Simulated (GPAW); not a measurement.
# GdAl2: which magnetic order is lowest

A self-consistent run ends on one state, which hangs on the start. Several orders of GdAl2 are started in GPAW and their energies compared.

Main program and level: GPAW 26.7.0; PBE with U = 6 eV on Gd f; plane waves with GPAW's PAW setups, scalar-relativistic.

## (1) The starting structure

The structure is cubic, space group Fd-3m (No. 227). Conventional cell: a = 7.884 Å, b = 7.884 Å, c = 7.884 Å, α = 90.00°, β = 90.00°, γ = 90.00°. Gd has 12 Al at 3.27 Å and 4 Gd at 3.41 Å nearest. Nearest to Al lie 6 Al at 2.79 Å and 6 Gd at 3.27 Å. Farther neighbours are not listed.

Structure file:

```cif
data_structure
_symmetry_space_group_name_H-M 'Fd-3m:1'
_symmetry_Int_Tables_number 227
_cell_length_a 7.8844
_cell_length_b 7.8844
_cell_length_c 7.8844
_cell_angle_alpha 90.000
_cell_angle_beta 90.000
_cell_angle_gamma 90.000
_cell_volume 490.12
loop_
_atom_site_label
_atom_site_type_symbol
_atom_site_symmetry_multiplicity
_atom_site_Wyckoff_symbol
_atom_site_fract_x
_atom_site_fract_y
_atom_site_fract_z
_atom_site_occupancy
Gd1 Gd 8 a 0.50000 0.00000 0.50000 1
Al1 Al 16 d 0.12500 0.62500 0.12500 1
```

The cell comes from a database of computed structures and need not be the stable phase.

## (2) Run 1 (ferro ++)

Parallel moments need no larger cell; this start tests for a ferromagnetic state only. A Hubbard U of customary size acts on the open shell; it was not fitted to this crystal.

Input file order1.py:

```python
import json
import numpy as np
from ase import Atoms
from ase.parallel import paropen, parprint
from gpaw import GPAW

atoms = Atoms(['Gd', 'Gd', 'Al', 'Al', 'Al', 'Al'],
    cell=[[0.0, 3.94219391, 3.94219391],
         [3.94219391, 0.0, 3.94219391],
         [3.94219391, 3.94219391, 0.0]],
    scaled_positions=[[0.5, 0.5, 0.5],
         [0.75, 0.75, 0.75],
         [0.125, 0.125, 0.125],
         [0.625, 0.125, 0.125],
         [0.125, 0.625, 0.125],
         [0.125, 0.125, 0.625]],
    pbc=True,
    magmoms=[7.0, 7.0, 0.0, 0.0, 0.0, 0.0])
atoms.calc = GPAW(mode={'name': 'pw', 'ecut': 700},
    xc='PBE',
    kpts={'size': (8, 8, 8), 'gamma': True},
    occupations={'name': 'fermi-dirac', 'width': 0.05},
    convergence={'density': 1e-05, 'energy': 1e-05},
    maxiter=200,
    setups={'Gd': ':f,6.0'},
    symmetry={'tolerance': 1e-4},
    txt='order1.txt')
e = atoms.get_potential_energy(force_consistent=True)
res = {'free_energy': e, 'energy_sigma0': atoms.get_potential_energy(), 'fermi_energy': atoms.calc.get_fermi_level()}
res['moments'] = atoms.get_magnetic_moments().tolist()
res['total'] = atoms.get_magnetic_moment()
parprint('site moments (muB):', np.round(res['moments'], 3))
parprint(f"total moment: {res['total']:.3f} muB")
parprint(f'free energy: {e:.6f} eV')
atoms.calc.write('order1.gpw')
with paropen('results.json', 'w') as f:
    json.dump(res, f)
```

Command:

```sh
OMP_NUM_THREADS=1 mpirun -n 4 gpaw python order1.py > order1.log
```

The log of the run:

```text
site moments (muB): [ 7.067  7.067 -0.016 -0.016 -0.016 -0.016]
total moment: 14.940 muB
free energy: -45.409573 eV

--- order1.txt ---
Input parameters:
  mode=PW(ecut=700),
  convergence={'density': 1e-05, 'energy': 1e-05},
  kpts=MonkhorstPack(size=(8, 8, 8), gamma=True),
  maxiter=200,
  occupations=Occupations(name='fermi-dirac', width=0.05),
  setups={'Gd': ':f,6.0'},
  symmetry=Symmetry(tolerance=0.0001),
  xc=XC(name='PBE')

Diagonalizing LCAO Hamiltonian
Converting LCAO to pw mode

                      Gd

                Gd

        Al
            Al
             Al
       Al

Atoms  # Å, Bohr magnetons
|   | symbol |        x |        y |        z |    initial magnetic moments |
|---|--------|----------|----------|----------|-----------------------------|
| 0 |     Gd | 3.942194 | 3.942194 | 3.942194 | ( 0.0000,  0.0000,  7.0000) |
| 1 |     Gd | 5.913291 | 5.913291 | 5.913291 | ( 0.0000,  0.0000,  7.0000) |
| 2 |     Al | 0.985548 | 0.985548 | 0.985548 | ( 0.0000,  0.0000,  0.0000) |
| 3 |     Al | 0.985548 | 2.956645 | 2.956645 | ( 0.0000,  0.0000,  0.0000) |
| 4 |     Al | 2.956645 | 0.985548 | 2.956645 | ( 0.0000,  0.0000,  0.0000) |
| 5 |     Al | 2.956645 | 2.956645 | 0.985548 | ( 0.0000,  0.0000,  0.0000) |

Unit cell  # Å
| periodic |        x |        y |        z |  lengths |    angles |
|----------|----------|----------|----------|----------|-----------|
|      yes | 0.000000 | 3.942194 | 3.942194 | 5.575104 | 60.000000 |
|      yes | 3.942194 | 0.000000 | 3.942194 | 5.575104 | 60.000000 |
|      yes | 3.942194 | 3.942194 | 0.000000 | 5.575104 | 60.000000 |

Number of symmetries: 24

BZ-sampling:
  Number of BZ points: 512
  Number of IBZ points: 29

  Monkhorst-Pack size: [8, 8, 8]
  Monkhorst-Pack shift: [0.0625, 0.0625, 0.0625]

K-points  # in reciprocal-cell coordinates
|     |                                coordinates |     weight |
|-----|--------------------------------------------|------------|
|   0 | (  0.00000000,   0.00000000,   0.00000000) | 0.00195312 |
|   1 | (  0.12500000,   0.12500000,   0.00000000) | 0.01171875 |
|   2 | (  0.12500000,   0.12500000,   0.12500000) | 0.01562500 |
|   3 | (  0.25000000,   0.12500000,   0.12500000) | 0.02343750 |
|   4 | (  0.25000000,   0.25000000,   0.00000000) | 0.01171875 |
|   5 | (  0.25000000,   0.25000000,   0.12500000) | 0.04687500 |
|   6 | (  0.25000000,   0.25000000,   0.25000000) | 0.01562500 |
|   7 | (  0.37500000,   0.25000000,  -0.37500000) | 0.04687500 |
|   8 | (  0.37500000,   0.25000000,   0.12500000) | 0.04687500 |
|   9 | (  0.37500000,   0.25000000,   0.25000000) | 0.04687500 |
| ... |                                            |            |
|  28 | (  0.50000000,   0.50000000,   0.50000000) | 0.00781250 |

Plane wave coefficients: 5180
Cutoff: 700.0 eV

Spin-components: 2 (collinear spins)
Bands:           42
Projectors:      36
Spin-degeneracy: 1
Datatype:        complex128

Parallelization:
  kpt:    4
  domain: 1
  band:   1

Density:
  Valence electrons: 48.0
  Components: 2
  Grid points: [35 35 35]
  Charge: 0.0  # |e|

Potential:
  Grid points: [35 35 35]

species:
  Gd:
    name:    Gadolinium
    Z:       64.0
    valence: 18
    core:    46
    charge:  0.0  # [|e|]
    Hubbard: {U: 6.0,  # eV
              l: 3,
              scale: True}
    compensation charges:
      type: gauss
      rc: 0.35  # [Å]
      lmax: 2
    cutoffs:
      filter: 1.17  # [Å]
      core: 1.83  # [Å]
    projectors
    | kind |    occ | energy [eV] | rcut [Å] |
    |------|--------|-------------|----------|
    |   5s |  2.000 |     -49.740 |    1.164 |
    |   6s |  2.000 |      -4.126 |    1.164 |
    |   5p |  6.000 |     -27.264 |    1.164 |
    |   6p |  0.000 |      -1.333 |    1.164 |
    |   5d |  1.000 |      -2.532 |    1.164 |
    |   4f |  7.000 |      -8.689 |    1.164 |
    |    d |        |      24.679 |    1.164 |
    |    f |        |      18.522 |    1.164 |

    Using partial waves for Gd as LCAO basis

  Al:
    name:    Aluminium
    Z:       13.0
    valence: 3
    core:    10
    charge:  0.0  # [|e|]
    compensation charges:
      type: gauss
      rc: 0.34  # [Å]
      lmax: 2
    cutoffs:
      filter: 1.91  # [Å]
      core: 2.36  # [Å]
    projectors
    | kind |    occ | energy [eV] | rcut [Å] |
    |------|--------|-------------|----------|
    |   3s |  2.000 |      -7.753 |    1.085 |
    |   3p |  1.000 |      -2.712 |    1.085 |
    |    s |        |      19.459 |    1.085 |
    |    p |        |      24.499 |    1.085 |
    |    d |        |       0.000 |    1.085 |

    Using partial waves for Al as LCAO basis

Reference energy: -639816.840910  # eV

eigensolver:
  PPCG
  Converge bands: occupied
  niter=2

density mixing:
  MSR1-Mixer
  Pratt-step length: 0.05
  Maximum mixing coefficient: 0.75
  Old densities: 10
  SVD Regularization: 0.005
  Good broyden scale: 1.0
  Trust region scale: 1.0
  Backstep threshold: 4.0
  History deletion threshold: 6.0
  Fourier metric: weight=20.0, sigma=0.015

occupation numbers:
  Fermi-Dirac:
    width: 0.0500  # eV

poisson solver:
  ecut: 5600.0  # eV

xc functional:
  name: PBE with 2 nearest neighbor stencil

convergence criteria:
- Maximum integral of absolute [dens]ity change: 1e-05 electrons / valence electron
- Maximum [total energy] change in last 3 cyles: 1e-05 eV / valence electron
- Maximum integral of absolute [eigenst]ate change: 4e-08 eV^2 / valence electron
maximum number of iterations: 200

SCF iterations
|iter     |      energy | eigst |  dens |  magmom |
|---------|-------------|-------|-------|---------|
|iter:   1|       0s |  -60.463563 | +1.08 |       | +14.0089|
|iter:   2|       9s |  -50.897020 | -0.31 | -0.54 | +13.8707|
|iter:   3|      18s |  -48.281553 | -1.08 | -0.97 | +13.9585|
|iter:   4|      26s |  -45.422167 | -0.57 | -1.04 | +14.2084|
|iter:   5|      34s |  -46.031945 | -0.73 | -1.21 | +14.4718|
|iter:   6|      42s |  -45.972661 | -1.71 | -1.19 | +14.6676|
|iter:   7|      51s |  -45.798039 | -2.52 | -1.38 | +14.7224|
|iter:   8|      59s |  -45.774590 | -4.21 | -1.46 | +14.7438|
|iter:   9|      67s |  -45.437160 | -1.83 | -1.51 | +14.7483|
|iter:  10|      75s |  -45.414169 | -3.00 | -1.82 | +14.8173|
|iter:  11|      83s |  -45.411299 | -3.79 | -2.11 | +14.8377|
|iter:  12|      91s |  -45.398975 | -2.92 | -2.19 | +14.8809|
|iter:  13|      99s |  -45.400333 | -4.05 | -2.55 | +14.9350|
|iter:  14|     107s |  -45.400346 | -5.29 | -3.26 | +14.9404|
|iter:  15|     115s |  -45.400353c| -5.57 | -3.63 | +14.9422|
|iter:  16|     123s |  -45.400354c| -6.55 | -4.24 | +14.9416|
|iter:  17|     132s |  -45.400353c| -7.39 | -4.49 | +14.9406|
|iter:  18|     136s |  -45.400353c| -7.79c| -4.88 | +14.9403|
|iter:  19|     140s |  -45.400353c| -8.23c| -5.29c| +14.9401|

Converged in 19 steps
Energy contributions relative to reference atoms: (reference = -639816.840910)

Energy contributions:
  Kinetic:          95.768249
  Coulomb:         -78.525343
  Zero:             -1.032307
  External:          0.000000
  Xc:              -61.601732
  Entropy:          -0.018440
  Spinorbit:         0.000000
  ----------------------------
  Free energy:     -45.409573
  Extrapolated:    -45.400353

dipole moment: (-15.249124, -15.249124, -15.249124)  # |e|*Ang

Total magnetic moment: (0.000000, 0.000000, 14.940130)

Local magnetic moments
|        x |        y |         z |
|----------|----------|-----------|
| 0.000000 | 0.000000 |  7.066753 |  # Gd   0
| 0.000000 | 0.000000 |  7.066754 |  # Gd   1
| 0.000000 | 0.000000 | -0.015686 |  # Al   2
| 0.000000 | 0.000000 | -0.015686 |  # Al   3
| 0.000000 | 0.000000 | -0.015686 |  # Al   4
| 0.000000 | 0.000000 | -0.015686 |  # Al   5

Fermi level: 8.512
Eigenvalues  # (at kpt = [0.000, 0.000, 0.000])
| band index |      eig [eV] | occ [0-1] |      eig [eV] | occ [0-1] |
|------------|---------------|-----------|---------------|-----------|
|          0 |       -36.616 |     1.000 |       -33.393 |     1.000 |
|        ... |               |           |               |           |
|         17 |         1.015 |     1.000 |         6.515 |     1.000 |
|         18 |         1.015 |     1.000 |         9.431 |     0.000 |
|         19 |         1.030 |     1.000 |        11.507 |     0.000 |
|         20 |         1.030 |     1.000 |        11.507 |     0.000 |
|         21 |         1.030 |     1.000 |        11.507 |     0.000 |
|         22 |         1.030 |     1.000 |        12.000 |     0.000 |
|         23 |         4.826 |     1.000 |        12.000 |     0.000 |
|         24 |         5.664 |     1.000 |        12.000 |     0.000 |
|         25 |         5.664 |     1.000 |        12.253 |     0.000 |
|         26 |         5.664 |     1.000 |        12.309 |     0.000 |
|         27 |         6.060 |     1.000 |        12.309 |     0.000 |
|         28 |         6.060 |     1.000 |        12.309 |     0.000 |
|         29 |         6.060 |     1.000 |        12.385 |     0.000 |
|         30 |         6.129 |     1.000 |        12.385 |     0.000 |
|         31 |         6.129 |     1.000 |        12.385 |     0.000 |
|         32 |         8.928 |     0.000 |        12.408 |     0.000 |
|        ... |               |           |               |           |
|         41 |        14.696 |     0.000 |        15.784 |     0.000 |

No gap
No difference between direct/indirect transitions
```

It took 2.7 min on 4 MPI ranks of Intel Xeon 6975P-C (Granite Rapids), shared host; peak memory 1.4 GiB; 11 min of CPU time.

Spin moment in the augmentation sphere by atom:

| atom | spin moment in the augmentation sphere (μB) |
| --- | --- |
| Gd1 | 7.07 |
| Gd2 | 7.07 |
| Al3 | -0.02 |
| Al4 | -0.02 |
| Al5 | -0.02 |
| Al6 | -0.02 |

Numbers from this step:

- magnetization: 14.94 μB
- final state: ferromagnetic

After 19 cycles the largest moment stands at 7.07 μB.

## (3) Start 2: antiferro +-

Reversing part of the moments tests the sign of the couplings between them.

order2.py is the script of step 2 with these lines changed:

```diff
@@ -17,3 +17,3 @@
     pbc=True,
-    magmoms=[7.0, 7.0, 0.0, 0.0, 0.0, 0.0])
+    magmoms=[7.0, -7.0, 0.0, 0.0, 0.0, 0.0])
 atoms.calc = GPAW(mode={'name': 'pw', 'ecut': 700},
@@ -26,3 +26,3 @@
     symmetry={'tolerance': 1e-4},
-    txt='order1.txt')
+    txt='order2.txt')
 e = atoms.get_potential_energy(force_consistent=True)
@@ -34,3 +34,3 @@
 parprint(f'free energy: {e:.6f} eV')
-atoms.calc.write('order1.gpw')
+atoms.calc.write('order2.gpw')
 with paropen('results.json', 'w') as f:
```

Command:

```sh
OMP_NUM_THREADS=1 mpirun -n 4 gpaw python order2.py > order2.log
```

The log of the run:

```text
site moments (muB): [ 7.018 -7.018  0.     0.     0.     0.   ]
total moment: -0.000 muB
free energy: -45.333232 eV

--- order2.txt ---
Input parameters:
  mode=PW(ecut=700),
  convergence={'density': 1e-05, 'energy': 1e-05},
  kpts=MonkhorstPack(size=(8, 8, 8), gamma=True),
  maxiter=200,
  occupations=Occupations(name='fermi-dirac', width=0.05),
  setups={'Gd': ':f,6.0'},
  symmetry=Symmetry(tolerance=0.0001),
  xc=XC(name='PBE')

Diagonalizing LCAO Hamiltonian
Converting LCAO to pw mode

                      Gd

                Gd

        Al
            Al
             Al
       Al

Atoms  # Å, Bohr magnetons
|   | symbol |        x |        y |        z |    initial magnetic moments |
|---|--------|----------|----------|----------|-----------------------------|
| 0 |     Gd | 3.942194 | 3.942194 | 3.942194 | ( 0.0000,  0.0000,  7.0000) |
| 1 |     Gd | 5.913291 | 5.913291 | 5.913291 | ( 0.0000,  0.0000, -7.0000) |
| 2 |     Al | 0.985548 | 0.985548 | 0.985548 | ( 0.0000,  0.0000,  0.0000) |
| 3 |     Al | 0.985548 | 2.956645 | 2.956645 | ( 0.0000,  0.0000,  0.0000) |
| 4 |     Al | 2.956645 | 0.985548 | 2.956645 | ( 0.0000,  0.0000,  0.0000) |
| 5 |     Al | 2.956645 | 2.956645 | 0.985548 | ( 0.0000,  0.0000,  0.0000) |

Unit cell  # Å
| periodic |        x |        y |        z |  lengths |    angles |
|----------|----------|----------|----------|----------|-----------|
|      yes | 0.000000 | 3.942194 | 3.942194 | 5.575104 | 60.000000 |
|      yes | 3.942194 | 0.000000 | 3.942194 | 5.575104 | 60.000000 |
|      yes | 3.942194 | 3.942194 | 0.000000 | 5.575104 | 60.000000 |

Number of symmetries: 24

BZ-sampling:
  Number of BZ points: 512
  Number of IBZ points: 29

  Monkhorst-Pack size: [8, 8, 8]
  Monkhorst-Pack shift: [0.0625, 0.0625, 0.0625]

Plane wave coefficients: 5180
Cutoff: 700.0 eV

Spin-components: 2 (collinear spins)
Bands:           33
Projectors:      36
Spin-degeneracy: 1
Datatype:        complex128

Parallelization:
  kpt:    4
  domain: 1
  band:   1

Density:
  Valence electrons: 48.0
  Components: 2
  Grid points: [35 35 35]
  Charge: 0.0  # |e|

Potential:
  Grid points: [35 35 35]

[... setups left out ...]
Reference energy: -639816.840910  # eV

eigensolver:
  PPCG
  Converge bands: occupied
  niter=2

density mixing:
  MSR1-Mixer
  Pratt-step length: 0.05
  Maximum mixing coefficient: 0.75
  Old densities: 10
  SVD Regularization: 0.005
  Good broyden scale: 1.0
  Trust region scale: 1.0
  Backstep threshold: 4.0
  History deletion threshold: 6.0
  Fourier metric: weight=20.0, sigma=0.015

occupation numbers:
  Fermi-Dirac:
    width: 0.0500  # eV

poisson solver:
  ecut: 5600.0  # eV

xc functional:
  name: PBE with 2 nearest neighbor stencil

convergence criteria:
- Maximum integral of absolute [dens]ity change: 1e-05 electrons / valence electron
- Maximum [total energy] change in last 3 cyles: 1e-05 eV / valence electron
- Maximum integral of absolute [eigenst]ate change: 4e-08 eV^2 / valence electron
maximum number of iterations: 200

SCF iterations
|iter     |      energy | eigst |  dens |  magmom |
|---------|-------------|-------|-------|---------|
|iter:   1|       0s |  -60.683177 | +1.39 |       |  -0.0000|
|iter:   2|       7s |  -50.358656 | -0.12 | -0.51 |  +0.0000|
|iter:   3|      14s |  -48.120872 | -0.94 | -0.98 |  +0.0000|
|iter:   4|      20s |  -45.295498 | -0.40 | -1.04 |  -0.0000|
|iter:   5|      27s |  -46.074881 | -0.64 | -1.23 |  -0.0000|
|iter:   6|      34s |  -45.852989 | -0.99 | -1.20 |  +0.0000|
|iter:   7|      41s |  -45.746867 | -1.80 | -1.39 |  +0.0000|
|iter:   8|      47s |  -45.725472 | -3.33 | -1.45 |  +0.0000|
|iter:   9|      52s |  -45.356902 | -1.60 | -1.50 |  +0.0000|
|iter:  10|      59s |  -45.329713 | -2.56 | -1.82 |  +0.0000|
|iter:  11|      65s |  -45.325258 | -3.12 | -2.10 |  +0.0000|
|iter:  12|      72s |  -45.311029 | -2.67 | -2.18 |  +0.0000|
|iter:  13|      79s |  -45.312351 | -3.37 | -2.58 |  +0.0000|
|iter:  14|      86s |  -45.312357 | -4.67 | -3.31 |  -0.0000|
|iter:  15|      92s |  -45.312359c| -5.33 | -3.73 |  +0.0000|
|iter:  16|      99s |  -45.312359c| -6.46 | -4.22 |  -0.0000|
|iter:  17|     105s |  -45.312359c| -7.13 | -4.65 |  +0.0000|
|iter:  18|     109s |  -45.312359c| -8.12c| -5.26c|  -0.0000|

Converged in 18 steps
Energy contributions relative to reference atoms: (reference = -639816.840910)

Energy contributions:
  Kinetic:          96.576382
  Coulomb:         -79.345149
  Zero:             -1.049675
  External:          0.000000
  Xc:              -61.473046
  Entropy:          -0.041745
  Spinorbit:         0.000000
  ----------------------------
  Free energy:     -45.333232
  Extrapolated:    -45.312359

dipole moment: (-15.247212, -15.247212, -15.247212)  # |e|*Ang

Total magnetic moment: (0.000000, 0.000000, -0.000003)

Local magnetic moments
|        x |        y |         z |
|----------|----------|-----------|
| 0.000000 | 0.000000 |  7.018245 |  # Gd   0
| 0.000000 | 0.000000 | -7.018248 |  # Gd   1
| 0.000000 | 0.000000 |  0.000000 |  # Al   2
| 0.000000 | 0.000000 |  0.000000 |  # Al   3
| 0.000000 | 0.000000 |  0.000000 |  # Al   4
| 0.000000 | 0.000000 |  0.000000 |  # Al   5

Fermi level: 8.445
Eigenvalues  # (at kpt = [0.000, 0.000, 0.000])
| band index |      eig [eV] | occ [0-1] |      eig [eV] | occ [0-1] |
|------------|---------------|-----------|---------------|-----------|
|          0 |       -36.588 |     1.000 |       -36.588 |     1.000 |
|        ... |               |           |               |           |
|         17 |         5.740 |     1.000 |         5.740 |     1.000 |
|         18 |         5.740 |     1.000 |         5.740 |     1.000 |
|         19 |         5.740 |     1.000 |         5.740 |     1.000 |
|         20 |         6.189 |     1.000 |         6.189 |     1.000 |
|         21 |         6.189 |     1.000 |         6.189 |     1.000 |
|         22 |         6.189 |     1.000 |         6.189 |     1.000 |
|         23 |         6.311 |     1.000 |         6.311 |     1.000 |
|         24 |         6.311 |     1.000 |         6.311 |     1.000 |
|         25 |         9.150 |     0.000 |         9.150 |     0.000 |
|         26 |        11.161 |     0.000 |        11.161 |     0.000 |
|         27 |        11.161 |     0.000 |        11.161 |     0.000 |
|         28 |        11.161 |     0.000 |        11.161 |     0.000 |
|         29 |        12.144 |     0.000 |        12.144 |     0.000 |
|         30 |        12.290 |     0.000 |        12.290 |     0.000 |
|         31 |        12.459 |     0.000 |        12.459 |     0.000 |
|         32 |        13.029 |     0.000 |        13.029 |     0.000 |

No gap
No difference between direct/indirect transitions
```

Run time: 2.1 min. Hardware: 4 MPI ranks; peak memory 1.4 GiB; 8.5 min of CPU time.

Spin moment in the augmentation sphere by atom:

| atom | spin moment in the augmentation sphere (μB) |
| --- | --- |
| Gd1 | 7.02 |
| Gd2 | -7.02 |
| Al3 | 0.00 |
| Al4 | 0.00 |
| Al5 | 0.00 |
| Al6 | 0.00 |

This step gave:

```yaml
magnetization: 0 μB
final_state: antiferromagnetic
```

It lies 38.2 meV a seeded atom over the first start, and its largest moment is 7.02 μB against 7.07 μB.

(Continued in part 2 of 2.)

[Logs and program files are shortened in this print: banners, set-up blocks, solver, clock and traceback lines can be left out without a mark of their own.]

[Logs are printed without paths, hosts, clocks, repeated set-up lines and the standing remarks that a program may print on its own settings, such as how far it seeks lower states.]

[Hosts, paths, dates, database ids (printed as entryN), source tags and the programs' standing remarks are cut or masked in the printed files.]

[Where a cell is said to come from a database of computed structures, the database is the Materials Project.]
